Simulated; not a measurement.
# V_O (−1) in a 80-atom cell of Ga2O3 (R-3c), part 2 of 2

Wanted: the geometry of V_O at charge −1 in Ga2O3 (R-3c), and the states that it brings. We take a cell of 80 host atoms with 1 O taken out.

Plane-wave PAW DFT, PBEsol; relaxation and single points of a defect supercell at fixed charge in a uniform background.

So far: Starting point; Relaxation, PBEsol.

## Step 3: Single point on the relaxed structure

Level of this step: plane-wave PAW DFT, PBEsol; single point of a charged defect supercell on the structure relaxed with PBEsol; PAW set soft_1.

Defect states can disperse in a cell of this size, so the energy is taken again at a 2×2×2 shifted mesh, on the relaxed structure. This run also reports how far each state near the gap is spread, and the spin density at the nuclei.

The sampling is now a 2×2×2 shifted mesh.

Input file qm1_M1.point/input.yaml:

```yaml
crystal:
  checkpoint: "../qm1_M1.relax.run"
  host: checkpoint
total_charge: -1
basis:
  ecutwfc: 420
  xc_grid: 2
hamiltonian:
  xc: pbesol
  pseudopotentials: { kind: paw, paw: { folder: soft_1 }, xc_functional: pbe }
kpoints:
  mp_grid: { grid: [2, 2, 2], shift: [0.5, 0.5, 0.5] }
magnetization:
  spin_polarized: true
  initial_magnetization: 1
  spin_locking: { lock_magnetization: hard }
scf:
  occupations: { method: fermi_dirac, width: 0.01 }
  max_iter: 80
output:
  forces: true
  eigenvalues: true
  charged_corrections:
    epsilon: [4.48, 4.48, 4.34]
    static_epsilon: [13.08, 13.08, 18.82]
    defect_position: [0.625, 0.276392, 0.473608]
  eigenstates: { localisation: true }
  populations: true
  efg: {}
  band_densities: [{ bands: [v1, v1] }, { bands: [c1, c1] }]
  write_density: true
  write_potential: true
  volumetric_format: npy
  elf: true
checkpoint:
  read: "../qm1_M1.relax.run"
  write: "../qm1_M1.point.run"
  compress: false
  write_wavefunctions: false
  write_every: 100000
```

Launch:

```sh
$ dft run input.yaml --threads 4 --pin off --max-ram 15073MiB --backend cpu --events-out ev --progress --plain --runs-dir out
```

Numbers of over 12 decimals in the logs are rounded to 6 here.

Output:

```text
[...]
crystal.checkpoint: the structure is that of <dir>, a `relax` run, at its step 8: its result, under pbesol at a charge of -1 e; 79 atoms read, 0 with a starting moment; crystal.structure_sha256 for this input is
[...]
Crystal: 79 atoms, lattice volume = 776.784 Å³
Basis set: ecut = 420 eV, 15215 PW (Γ), exchange–correlation on 144×144×144 points (8 copies of the dense FFT grid, shifted against one another)
Bands: 429, of which v1, the nominal top of the filled ones, is band 350 counted from 1 (349 counted from 0)
Symmetry: 1 space group operations
[...]
k-points: 4 of 8 (time reversal used)
[...]
Stability of the state it starts from, as read at its close in the collinear treatment: not read negative (Ritz values of 1 − χ₀K, real part plus size of imaginary part, from 1.0 to 1.4, by its mixing steps under no symmetry); [...]
Starting moments: Σ|m| = 1 μB on 79 of 79 sites; this step starts from the density that it was given
[...]
iter 1 solved again at ethr=1.03e-5 eV; its pass at ethr=3.10e-3 eV (dr2=7.19e-2 eV) is discarded
[...]
SCF iter   8: F=-146158.493504 eV  HF=-146158.493504 eV  |F-HF|=1.56e-8  |Δ(HF+E_count)|=   1.38e-8  Δρ=1.31e-6 (↑1.20e-6 ↓1.31e-6)  dr2=3.80e-8  dr2_m=2.65e-10  M=1.000 μB ∫|m|=1.112 μB  ethr=1.43e-11  ⟨swp⟩=7.2  Hψ=22530  notcnv=0
SCF 1 converged in 8 iterations: F = -146158.493504 eV  dr2 = 3.80e-8
[...]
SCF converged after 8 iterations
[...]
Magnetization: 1.0000 μB (350.0000 up, 349.0000 down)
Absolute magnetization: 1.0123 μB (∫|ρ↑−ρ↓|, with the PAW one-centre terms)
[...]
Per-site moments (μB) at R_I (Å): [(0.015898, 0.812698), (0.00344439, 0.800009), (0.00512102, 0.793904), [... 76 left out ...]
Free energy (F): -146158.493504 eV
[...]
Internal energy: -146158.493504 eV  (E = F + TS)
E sigma→0 (E₀):  -146158.493504 eV
Fermi energy:    12.610210 (↑ 13.185283, ↓ 11.333561) eV
[...]
--- Forces (eV/Å), atoms counted from 1 ---
  atom   1  Ga     0.20320842    -0.02944771     0.20136941
  atom   2  Ga     0.01983774    -0.03223511     0.10313847
  [... 12 atoms left out ...]
  atom  15  O     -0.07385410    -0.07339574    -0.20910468
  [... 3 atoms left out ...]
  atom  19  O     -0.00589572    -0.11572511     0.01064939
  [... 22 atoms left out ...]
  atom  42  Ga    -0.08565076    -0.19649652    -0.19853360
  [... 3 atoms left out ...]
  atom  46  O      0.08350294     0.05547161    -0.14183396
  [... 5 atoms left out ...]
  atom  52  Ga    -0.09361489     0.10516473     0.19339038
  atom  53  Ga    -0.03865560     0.13041361    -0.19314162
  atom  54  O      0.09942523     0.02775914     0.20691623
  [... 1 atom left out ...]
  atom  56  O     -0.08725484    -0.04683559     0.13869322
  [... 22 atoms left out ...]
  atom  79  O      0.10158117    -0.05414400    -0.01019462
  max |Σ_I F_I| component: 2.47e-5 eV/Å
--- PAW observables at the nuclei: V_zz in 10²¹ V/m², potentials from the cell's mean, atoms counted from 1 ---
  atom   1  Ga V_zz =    +4.325943   η = 0.4904   by run symmetry: allowed
            electrostatic potential = -4134.603768 V   contact ρ = 191143.293664 e/Å³   contact ρ_s (e/Å³): all electrons +3.904257, valence +3.858684
  [... 26 lines on atoms farther from the defect left out ...]
  atom  15  O  V_zz =    -6.132006   η = 0.8426   by run symmetry: allowed
[...]
atom  19  O  V_zz =    -5.126413   η = 0.3122   by run symmetry: allowed
[...]
atom  42  Ga V_zz =    +4.329167   η = 0.4871   by run symmetry: allowed
[...]
atom  46  O  V_zz =    -5.253674   η = 0.7280   by run symmetry: allowed
[...]
atom  52  Ga V_zz =    +5.285750   η = 0.0530   by run symmetry: allowed
[...]
atom  53  Ga V_zz =    +5.281455   η = 0.0479   by run symmetry: allowed
[...]
atom  54  O  V_zz =    -6.124981   η = 0.8434   by run symmetry: allowed
[...]
atom  56  O  V_zz =    -5.258269   η = 0.7270   by run symmetry: allowed
[...]
atom  79  O  V_zz =    -5.113220   η = 0.3103   by run symmetry: allowed
[...]
F Makov-Payne    = n/a  (the rows are of the electrons' constant alone; dft place-levels tells what screens the charge)
[...]
--- Band table (eV; the first three rows and the last of 8) ---
[...]
[... further k-points left out ...]
--- Löwdin populations: 79 sites ---
  site symbol       q [e]    m [muB]
     0     Ga     12.3064     0.0575
     1     Ga     12.0018     0.0114
  [... 12 atoms left out ...]
    14      O      6.6457     0.0147
  [... 3 atoms left out ...]
    18      O      6.6453     0.0121
  [... 22 atoms left out ...]
    41     Ga     12.3051     0.0576
  [... 3 atoms left out ...]
    45      O      6.6524     0.0104
  [... 5 atoms left out ...]
    51     Ga     12.0425     0.0225
    52     Ga     12.0428     0.0225
    53      O      6.6457     0.0147
  [... 1 atom left out ...]
    55      O      6.6524     0.0104
  [... 22 atoms left out ...]
    78      O      6.6453     0.0121
  spilling = 0.002493 (of n_electrons = 699.000000)
--- Band densities, each state counted as filled ---
  window                                       electrons  max residual (eV)  cut levels
  bands: [v1, v1]                    1.000000 + 1.000000             2.6e-5           0
  bands: [c1, c1]                    1.000000 + 1.000000             2.1e-5           0
```

Wall time 5.5 min (4 threads of Arm Neoverse V1, shared host); peak memory 6.3 GiB.

In the SCF lines HF is the Harris–Foulkes energy and dr2 the Hartree energy of the density residual, in eV; the loop may stop once dr2 is under the threshold and the program's other checks hold. Hψ counts applications of the Hamiltonian.

Under PBEsol at a 2×2×2 shifted mesh the largest force component on this structure is 0.21 eV/Å, so it isn't at rest in these settings.

From eigenstates.tsv, first k-point; energies on the run's zero. The participation number counts the atoms that a state is spread over, of 79; bands count from 0.

| spin | band | energy (eV) | occupation | participation | largest share on | share |
| --- | --- | --- | --- | --- | --- | --- |
| down | 343 | 8.647 | 1.00 | 39.6 | O75 | 0.04 |
| down | 344 | 8.679 | 1.00 | 43.2 | O48 | 0.04 |
| down | 345 | 8.704 | 1.00 | 29.3 | O78 | 0.06 |
| down | 346 | 8.742 | 1.00 | 18.0 | O7 | 0.14 |
| down | 347 | 8.794 | 1.00 | 16.8 | O26 | 0.14 |
| down | 348 | 10.158 | 1.00 | 12.1 | Ga1 | 0.18 |
| down | 349 | 12.298 | 0.00 | 71.5 | Ga1 | 0.04 |
| down | 350 | 13.625 | 0.00 | 25.2 | Ga42 | 0.11 |
| down | 351 | 13.975 | 0.00 | 27.6 | Ga42 | 0.11 |
| down | 352 | 14.163 | 0.00 | 22.5 | Ga53 | 0.10 |
| down | 353 | 14.670 | 0.00 | 32.7 | Ga52 | 0.09 |
| up | 344 | 8.664 | 1.00 | 43.2 | O48 | 0.04 |
| up | 345 | 8.689 | 1.00 | 29.2 | O78 | 0.06 |
| up | 346 | 8.728 | 1.00 | 17.8 | O7 | 0.14 |
| up | 347 | 8.780 | 1.00 | 16.7 | O26 | 0.14 |
| up | 348 | 10.095 | 1.00 | 12.2 | Ga1 | 0.18 |
| up | 349 | 12.267 | 1.00 | 71.9 | Ga1 | 0.03 |
| up | 350 | 13.577 | 0.00 | 22.4 | Ga42 | 0.12 |
| up | 351 | 13.927 | 0.00 | 30.0 | Ga42 | 0.10 |
| up | 352 | 14.117 | 0.00 | 22.8 | Ga53 | 0.10 |
| up | 353 | 14.636 | 0.00 | 32.3 | Ga52 | 0.09 |
| up | 354 | 14.923 | 0.00 | 62.1 | Ga3 | 0.03 |

Löwdin populations of the atoms near the centre, and their excess over far atoms of the same element, which can also hold differences between inequivalent host sites (the log counts sites from 0):

| atom | distance from the centre (Å) | electrons | excess |
| --- | --- | --- | --- |
| Ga1 | 1.64 | 12.306 | 0.307 |
| Ga42 | 1.64 | 12.305 | 0.306 |
| Ga52 | 2.19 | 12.043 | 0.043 |
| Ga53 | 2.19 | 12.043 | 0.043 |
| O79 | 2.56 | 6.645 | -0.006 |
| O19 | 2.57 | 6.645 | -0.006 |
| O15 | 2.68 | 6.646 | -0.005 |
| O54 | 2.69 | 6.646 | -0.005 |

The atoms' spheres hold 0.55 of the 1 μB, none over 0.02 μB.

Contact couplings A = (2/3) μ0 ge μB gN μN ρs / (2S h), for each element's most abundant magnetic isotope:

| atom | isotope | distance from the centre (Å) | contact spin density (e/Å³) | A (MHz) |
| --- | --- | --- | --- | --- |
| Ga42 | 69Ga | 1.64 | 3.91 | 623.3 |
| Ga1 | 69Ga | 1.64 | 3.90 | 622.4 |
| Ga31 | 69Ga | 4.36 | 2.21 | 352.2 |
| Ga71 | 69Ga | 4.36 | 2.20 | 350.9 |
| Ga14 | 69Ga | 4.47 | 1.86 | 297.3 |
| Ga13 | 69Ga | 4.47 | 1.86 | 297.0 |
| Ga53 | 69Ga | 2.19 | 1.77 | 282.5 |
| Ga52 | 69Ga | 2.19 | 1.77 | 281.6 |
| Ga3 | 69Ga | 4.66 | 1.66 | 264.7 |
| Ga34 | 69Ga | 4.66 | 1.66 | 264.0 |

Spin density in the ac plane at fractional y = 0.276, through the centre, with atoms of Ga and O within 0.45 Å of it.

Values in units of 1e-2 e/Å³, 13 rows by 16 columns, each cell a mean:
```
0.1 0.4 1.1 0.1 0.1 0.1 0.1 0.0 0.1 0.5 1.0 0.1 0.1 0.1 0.2 0.0
0.0 0.0 0.0 0.0 0.2 0.2 0.1 0.0 0.0 0.0 0.1 0.0 0.2 0.2 0.1 0.0
0.0 0.0 0.0 0.1 0.2 0.2 0.2 0.1 0.0 0.0 0.0 0.1 0.2 0.2 0.2 0.1
0.1 0.0 0.1 0.1 0.1 0.1 0.1 0.1 0.1 0.0 0.0 0.1 0.1 0.1 0.1 0.1
0.1 0.2 0.3 0.2 0.0 0.0 0.1 0.2 0.2 0.2 0.2 0.1 0.0 0.0 0.1 0.1
0.0 0.1 0.1 0.2 0.1 0.4 0.1 0.4 0.5 0.3 0.3 0.2 0.0 0.1 0.1 0.1
0.1 0.7 0.8 0.1 0.1 0.5 0.4 0.3 0.8 0.5 0.4 0.6 0.3 0.2 0.3 0.1
0.1 0.1 0.4 0.0 0.2 0.2 0.1 0.0 0.3 0.3 0.5 1.2 1.0 0.4 0.1 0.0
0.0 0.0 0.0 0.1 0.2 0.1 0.1 0.0 0.0 0.0 0.1 0.7 0.8 0.5 0.4 0.1
0.0 0.0 0.0 0.1 0.1 0.2 0.1 0.1 0.0 0.0 0.0 0.1 0.4 0.4 0.3 0.1
0.1 0.1 0.1 0.1 0.1 0.1 0.1 0.0 0.0 0.0 0.1 0.1 0.1 0.1 0.1 0.0
0.0 0.1 0.2 0.2 0.0 0.0 0.0 0.1 0.0 0.0 0.1 0.1 0.0 0.0 0.0 0.0
0.0 0.3 0.2 0.1 0.0 0.3 0.1 0.1 0.1 0.4 0.1 0.1 0.0 0.3 0.2 0.1
```
Columns run along a (10.7 Å), rows up along c (10.7 Å). Atoms in or near the plane, at fractional coordinates: Ga at (0.32, 0.32), O at (0.37, 0.03), O at (0.13, 0.47), Ga at (0.32, 0.82), O at (0.12, 0.97), Ga at (0.79, 0.34), O at (0.88, 0.03), Ga at (0.82, 0.82), O at (0.87, 0.53), O at (0.63, 0.97).

Valence density in the ac plane at fractional y = 0.276, through the centre, with atoms of Ga and O within 0.45 Å of it. It is the smooth field of the valence electrons, not physical close to the nuclei.

Ten steps, logarithmic in the rise over the least value, from '_' (0.04 × 1e0 e/Å³) to '@' (9.71 × 1e0 e/Å³), each cell a mean:
```
::==##@@@@##==::::==******==::::==##@@@@##==::::==******==::
..::==**%%##++------======--::..::==**%%##++------======--::
......--==++====++##**==::::........--==++====++##**==--::..
::........::::::++%%@@##--::..::........::::--++%%@@##==::..
------..______..::++%%##++::::------..______..::++%%##++::::
--====--::________::--====::::--====--::________::--====::::
::--====--..________..::::::::::--====--..________..::::::..
..::--====::..__________........::--====::..__________......
....::--==--::........__________....::----::::......________
..::::------::::------::....______....::::::::--==--::..____
::==++++==::::::--++**++--::..............::::==****++--....
::++##%%##==::::--++####++--::::::..........::--**####++--::
::==##@@@@##==::::--++****==::::::::::::::::::--==****++==::
..::==**%%##++--------====--::::....::::::--==++==--====--::
......::==++==--++****==--::............::--++%%%%++--::::..
::..........::::==##@@##==::..::......__..::==%%@@%%==::....
------..______..::==####++::::------::______::==****==::..::
--====--::________..--==--::::--====--::______..::----::::..
::--====--..________..::::::..::--====--..________..::::....
..::--====::..__________........::--====::..__________......
....::--==--::......__________....::------::......__________
..::::------::::------::..____..::::::----::::------::..____
::==++++==::::::==++**++--....::==++++==::::::==++**++--....
::++##%%##==::::--++####++--::::++##%%##==::::--++####++--::
```
Columns run along a (10.7 Å), rows up along c (10.7 Å). Atoms in or near the plane, at fractional coordinates: Ga at (0.32, 0.32), O at (0.37, 0.03), O at (0.13, 0.47), Ga at (0.32, 0.82), O at (0.12, 0.97), Ga at (0.79, 0.34), O at (0.88, 0.03), Ga at (0.82, 0.82), O at (0.87, 0.53), O at (0.63, 0.97).

ELF in the ac plane at fractional y = 0.276, through the centre, with atoms of Ga and O within 0.45 Å of it. It is the smooth field of the valence electrons, not physical close to the nuclei.

Ten even steps from '_' (0.02) to '@' (0.82), each cell a mean:
```
..**@@**++@@**::::**@@@@@@**::..**%%**++@@**::..++@@@@@@**::
__::**@@%%@@%%--....==####++::__::**@@%%@@%%--....==####++::
____..==##@@##--..__..::::..______..==%%@@##--..__..::::..__
::::..__..--==::..______......::::..__..====::..______......
++****--______......____....::++****--______......____....::
==##%%**--________............==##%%**--________............
..==++++==::__________........::==**++==..__________........
__..::::::....____________..____..::--::....____________..__
____............::::..____________....::....::--::..________
..--==--......::**%%**--..____..............--##%%**--______
==##@@%%**::..::##@@@@@@++::..::====--::....--##@@@@%%++..__
--%%@@%%@@##::..==%%@@@@@@++::--++##%%**==::::++@@@@@@%%==..
..**%%**++@@##::..++@@@@@@##::::==##@@@@##==::::++@@@@@@**..
__::**@@%%@@%%--....--**##++::..::++%%@@##==--::::==####==..
____..==##@@##--........::..____..::==####==::____..::::..__
::::..__..--==::..______......::::....::====::..____....__..
++**++--________....____....::++****--____..::::........__::
==####**--________............==##%%**--______..............
..--++==--..__________..........==**++==..________........__
__..::::::....____________..____..::::::....________________
____............::::______________............::::__________
..--==::......--**%%**--..____..----::......--**%%**--..____
--##@@%%**::..--##@@@@%%++..__--##@@%%**::..--##@@@@@@++..__
--%%@@%%@@##::..++@@@@@@@@==..--%%@@%%@@##::..++@@@@@@@@==..
```
Columns run along a (10.7 Å), rows up along c (10.7 Å). Atoms in or near the plane, at fractional coordinates: Ga at (0.32, 0.32), O at (0.37, 0.03), O at (0.13, 0.47), Ga at (0.32, 0.82), O at (0.12, 0.97), Ga at (0.79, 0.34), O at (0.88, 0.03), Ga at (0.82, 0.82), O at (0.87, 0.53), O at (0.63, 0.97).

From the caveats of place-levels on the PBEsol run of this state at a 2×2×2 shifted mesh, each cut to its opening words:

- charge −1 (1 μB): how wide its charge is, is not read beside other atoms or cores, and a band state would take no correction
- charge −1 (1 μB): a band-filling correction moves a carrier to the host's band edge, which changes its energy by -1.261 eV
- charge −1 (1 μB): the host's ions (past the first shell or, of a walk that freed a part, those that it held) aren't shown at rest: they stand up to 0.075 Å off their sites, 0.65 [...]
- charge −1 (1 μB): its displacements don't fall off away from the defect: farther atoms stand 0.015 Å off the host's places
- charge −1 (1 μB): its moments are held at its close (magnetization.spin_locking), by a field of 0.312 eV a Bohr magneton, and its energy and levels are of the state that this [...]

## Step 4: What came out

```
charge                                                                 : −1
total moment                                                           : 1.00 μB, locked in the input
energy gained in the first finished relaxation of this state as set up : 1.73 eV, from the randomly displaced start
largest displacement from the ideal sites                              : 0.30 Å
atoms nearest to the centre                                            : Ga 1.64, Ga 1.64, Ga 2.19, Ga 2.19, O 2.56, O 2.57 Å
states at the filling edge                                             : highest filled above lowest empty
```

At charge −1 the cell relaxes by 1.73 eV from its start (a figure that depends in part on that start) in its first finished relaxation; after the last one (PBEsol) atoms stand up to 0.30 Å from the ideal sites. place-levels (PBEsol) holds charge −1 at 1 μB, and puts (0/−1) at 2.70 eV (with band filling) above the valence top, with a gap of 2.70 eV. The energy fell by 1.734 eV from the randomly displaced start; against the sites as typed, Ga1 ends farthest off, by 0.30 Å, once the mean shift is taken out. Against a neutral run at the same places, place-levels reads the difference in charge as wide (3.31 Å where it is widest against the cell, wide from 1.43 Å); the carrier so read can be that of either run. Under PBEsol at a 2×2×2 shifted mesh, the highest filled level lies above the lowest empty one, over k-points or spin channels, under a smearing of 0.01 eV. Under PBEsol at a 2×2×2 shifted mesh, the place-levels run that reads this state adds a band-filling term of -1.26 eV, which it does where it finds carriers beyond a band edge of the host. Under PBEsol the spin or a carrier reads as spread out; as far as it is, those hyperfine couplings shrink as the cell grows and aren't those of a centre alone. Keep in mind: PBEsol makes the gap too small and tends to spread out bound carriers; force components of up to 0.21 eV/Å remain in a run at the final settings.

[Logs are printed without paths, hosts, clocks, repeated set-up lines and the standing remarks that a program may print on its own settings, such as how far it seeks lower states.]

[Hosts, paths, dates, database ids (printed as entryN), source tags and the programs' standing remarks are cut or masked in the printed files.]

[A defect's name tells the site on which it was built; relaxed atoms can leave that site.]

[For some hosts the program warned that the k-mesh of the response run may be too coarse for force constants and the static dielectric constant; such warnings are not shown here.]
